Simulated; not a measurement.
# W (Im-3m): ballistic conductance, part 2 of 2

Wanted: the ballistic conductance of W (Im-3m) along low-index directions, as a figure of merit for narrow wires.

unnamed code; plane-wave DFT, PBE, PAW files; ballistic transport by layer matching (Landauer), zero bias.

So far. Step 6 (Current along the normal of (211)): The ballistic conductance of the lead is 8.9e14 S/m², 2.3 % under the 9.1e14 S/m² of the last finished run, within the error estimates, leads' steps apart, of 5.1 and 6.5 %.

## 8. Transmission mesh of span 20 Å

This rung of the mesh ladder takes 8×8 points.

This step: plane-wave DFT, PBE, PAW files; ballistic transport by layer matching (Landauer), zero bias.

System of this step: W. The structure is cubic, space group Im-3m (No. 229). The conventional cell has a = 3.165 Å, b = 3.165 Å, c = 3.165 Å, α = 90.00°, β = 90.00°, γ = 90.00°. Nearest to W lie 8 W at 2.74 Å. built on the (1 1 0) plane.

The input, input.yaml:

```yaml
crystal:
  lattice:
    - [2.7407971979, 0.0, 0.0]
    - [-0.913599066, 2.5840483793, 0.0]
    - [0.0, 0.0, 4.4757030822]
  atoms:
    - { symbol: W, position: [0.0, 0.0, 0.0] }
    - { symbol: W, position: [0.5, 0.5, 0.5] }
hamiltonian:
  xc: pbe
scf:
  occupations: { method: fermi_dirac, width: 0.1 }
kpoints:
  mp_grid: { grid: [15, 15, 9] }
output:
  transmission: { leads: [[0, 0]], kmesh: [8, 8], e_range: [-0.27, 0.27], de: 0.036 }
```

Command:

```console
$ dft run input.yaml --threads 8 --pin off --max-ram 14336MiB --backend cpu --events-out ev --progress --plain --runs-dir out
```

It took 8.4 s on 8 threads of Arm Neoverse N1, shared host; peak memory 0.44 GiB.

The run finished with changed settings (output.transmission.kmesh = [8, 8]); it serves as a test.

## 9. Transmission mesh of span 40 Å

This rung of the mesh ladder takes 16×16 points.

Changes to input.yaml since step 8:

```diff
@@ -15,2 +15,6 @@
 output:
-  transmission: { leads: [[0, 0]], kmesh: [8, 8], e_range: [-0.27, 0.27], de: 0.036 }
+  transmission:
+    leads: [[0, 0]]
+    kmesh: [16, 16]
+    e_range: [-0.27, 0.27]
+    de: 0.036
```

Elapsed: 24 s, on 8 threads; peak memory 0.44 GiB; 1.9 min of CPU time.

The run finished with changed settings (output.transmission.kmesh = [16, 16]); it serves as a test.

## 10. Transmission mesh of span 130 Å: output.transmission.kmesh = [52, 52]

This rung of the mesh ladder takes 52×52 points.

Changes to input.yaml since step 9:

```diff
@@ -17,3 +17,3 @@
     leads: [[0, 0]]
-    kmesh: [16, 16]
+    kmesh: [52, 52]
     e_range: [-0.27, 0.27]
```

Wall time 3.4 min (8 threads); peak memory 0.44 GiB.

Numbers from this step:

- free energy: -20769.6489 eV
- energy at zero smearing: -20769.6336 eV
- Fermi energy: 22.62 eV
- cell area: 7.082 Å²
- ballistic conductance of the lead: 8.49e14 S/m²
- estimated errors of the lead's conductance: 0, 2.9, 2.1 % (band edges, k-mesh, distance from neutral)
- lead conductance per cell: 0.7759 G₀

Per spin. The open channels, zone mean, lead by energy, zero at the Fermi level:

| energy (eV) | open channels, zone mean, lead |
| --- | --- |
| -0.270 | 0.760 |
| -0.234 | 0.754 |
| -0.198 | 0.751 |
| -0.162 | 0.773 |
| -0.126 | 0.783 |
| -0.090 | 0.783 |
| -0.054 | 0.767 |
| -0.018 | 0.768 |
| 0.018 | 0.768 |
| 0.054 | 0.789 |
| 0.090 | 0.837 |
| 0.126 | 0.888 |
| 0.162 | 0.926 |
| 0.198 | 0.944 |
| 0.234 | 1.02 |
| 0.270 | 1.07 |

Open channels over k1 and k2. At -0.0180 eV from the Fermi level (the log's summary may quote the solved energy on the other side of it).

Ten even steps from '0' (0.00) to '9' (3.50), each cell a mean:
```
555322200000025555000000222355
543222200000000354000001222344
322222210000000000000002222222
222224663100000000011112222222
111138975520000000122222222211
000005655554000000222222200000
000002555576200000232222210000
000000045698422222344222210000
000000002364223332223121100000
410000000022345554222000000455
552000000022355555222000000255
555100000022355555222000000025
333000000022344443223000000000
000001222342222222477530000000
000002222344222222689554100000
000002222222000000355555510000
000111222222100000035556841000
222222212222000000002559842222
222222210000000000000015322222
332222210000021000000001222233
554222200000155410000000222355
555322200000155552000000222555
```
Columns: k1 (b1) from -0.5 to 0.481; rows upwards: k2 (b2) from -0.5 to 0.481.

K parallel (0, 0); listed up to 1.5 Å⁻¹. The Im kz of the slowest decaying states by energy, zero at the Fermi level:

| energy (eV) | decay 1 (Å⁻¹) | decay 2 (Å⁻¹) | decay 3 (Å⁻¹) |
| --- | --- | --- | --- |
| -0.270 | 0.422 | 0.452 | 1.04 |
| -0.234 | 0.422 | 0.459 | 1.04 |
| -0.198 | 0.421 | 0.465 | 1.03 |
| -0.162 | 0.420 | 0.472 | 1.03 |
| -0.126 | 0.419 | 0.478 | 1.03 |
| -0.090 | 0.418 | 0.484 | 1.02 |
| -0.054 | 0.416 | 0.490 | 1.02 |
| -0.018 | 0.414 | 0.496 | 1.01 |
| 0.018 | 0.413 | 0.501 | 1.01 |
| 0.054 | 0.411 | 0.507 | 1.00 |
| 0.090 | 0.409 | 0.512 | 0.996 |
| 0.126 | 0.407 | 0.517 | 0.991 |
| 0.162 | 0.404 | 0.522 | 0.985 |
| 0.198 | 0.402 | 0.527 | 0.980 |
| 0.234 | 0.399 | 0.532 | 0.975 |
| 0.270 | 0.396 | 0.537 | 0.970 |

## 11. Conductance against the mesh

This step: plane-wave DFT, PBE, PAW files; ballistic transport by layer matching (Landauer), zero bias; conductance against the mesh across the current.

The ballistic conductance of the lead by span of the mesh:

| span of the mesh (Å) | ballistic conductance of the lead (S/m²) |
| --- | --- |
| 20.0 | 7.3e14 |
| 40.0 | 8.6e14 |
| 80.0 | 8.6e14 |
| 130.0 | 8.5e14 |

## 12. Summary of results

| Property | Result |
| --- | --- |
| Sharvin conductance along the normal of (100) | 9.6e14 S/m² |
| Sharvin conductance along the normal of (110) | 8.6e14 S/m² |
| Sharvin conductance along the normal of (111) | 9.1e14 S/m² |
| Sharvin conductance along the normal of (211) | 8.9e14 S/m² |
| DOS at the Fermi level per atom | 0.432 states/eV an atom |
| r.m.s. Fermi speed | 9.1e5 m/s |
| resistivity × relaxation time | 8.3e-22 Ω m s |

In words: W (Im-3m) conducts ballistically at 0.86 to 0.96×10¹⁵ S/m², near copper's free-electron value, G0 k_F²/4π = 1.14×10¹⁵ S/m² for k_F = 1.36 Å⁻¹. The mean over these directions is 0.90×10¹⁵ S/m²; for a spherical Fermi surface 3/(4 G/A) would give ρλ = 8.3×10⁻¹⁶ Ω m², and narrow wires want a small ρλ. The best direction conducts 11 % more than the worst; with an error estimate of up to 6.5 % on each value, that isn't resolved. This Fermi surface has several sheets, so the spherical formula is a guide alone. With the measured resistivity, 5.44 µΩ cm at 300 K (CRC Handbook of Chemistry and Physics, 84th ed., 2003, Electrical Resistivity of Pure Metals), ρτ gives a relaxation time of 15 fs and a mean free path near 14 nm. A ballistic conductance counts channels; it says nothing of how often electrons scatter. Spin-orbit coupling is left out, which matters for W.

[Logs are printed without paths, hosts, clocks, repeated set-up lines and the standing remarks that a program may print on its own settings, such as how far it seeks lower states.]

[Hosts, paths, dates, database ids (printed as entryN), source tags and the programs' standing remarks are cut or masked in the printed files.]
